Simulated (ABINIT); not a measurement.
Two runs on AgCl (Fm-3m).

```
Ag Cl
1.0
     0.00000    2.79850    2.79850
     2.79850    0.00000    2.79850
     2.79850    2.79850    0.00000
Ag Cl
1 1
Direct
  0.00000 0.00000 0.00000
  0.50000 0.50000 0.50000
```

 The runs that relaxed it are not among those shown.

The first (ABINIT, G0W0 on PBE, norm-conserving files, 6×6×6 mesh, 173 bands, screening to 212.2 eV, Godby-Needs plasmon pole) moved the gap on the mesh from 0.92 eV to 2.21 eV.

Q: What gap does the second give (ABINIT, G0W0 on PBE, norm-conserving files, 6×6×6 mesh, 173 bands, screening to 212.2 eV, Engel-Farid plasmon pole)?

2.16 eV, that is −0.05 eV from the first. These two treatments agree here; that need not hold for other pole counts or grids.

In the G0W0 run levels were corrected at 2 k points alone, so a gap called «on the mesh» is the least over those, and an edge elsewhere would be missed.

The 6×6×6 mesh is coarse for this cell, which bears on the long-range parts of exchange and screening.

Wall times in the study that this comes from, which may hold more runs than are used here (ABINIT, PBE, AgCl, 2 atoms, k-mesh 6×6×6, cutoff 37 Ha), all on 8 MPI ranks of Arm Neoverse V1, shared host:

| run | bands | screening cutoff | frequencies | runs | wall time |
| --- | --- | --- | --- | --- | --- |
| SCF | – | – | – | 1 | 7.9 s |
| states at fixed density | 414 | – | – | 1 | 58 s |
| screening | 173 | 7.8 Ha | plasmon pole | 1 | 4.1 min |
| G0W0 self-energy | 173 | 7.8 Ha | plasmon pole | 2 | 15 to 31 s each |

Each time is that of one step. Some steps read the files of earlier runs, which need not all be listed here.

[Paths, hosts, dates, memory and timing lines, banners, echoed tables and standing remarks are left out of the program output.]

[Logs are printed without paths, hosts, clocks, repeated set-up lines and the standing remarks that a program may print on its own settings, such as how far it seeks lower states.]

[Runs of the session that timed out or met a known fault of the program may be left out.]

[Hosts, paths, dates, database ids (printed as entryN), source tags and the programs' standing remarks are cut or masked in the printed files.]

[G0W0 gaps are taken among the corrected bands and points alone; a level outside them can change the order at an edge.]

[Where the unnamed code stands beside ABINIT at settings called matched, ABINIT's density can come from a denser mesh and the files from another edition; pairs whose starting gaps differed by over 0.03 eV were left out, so agreement reads better than it is.]
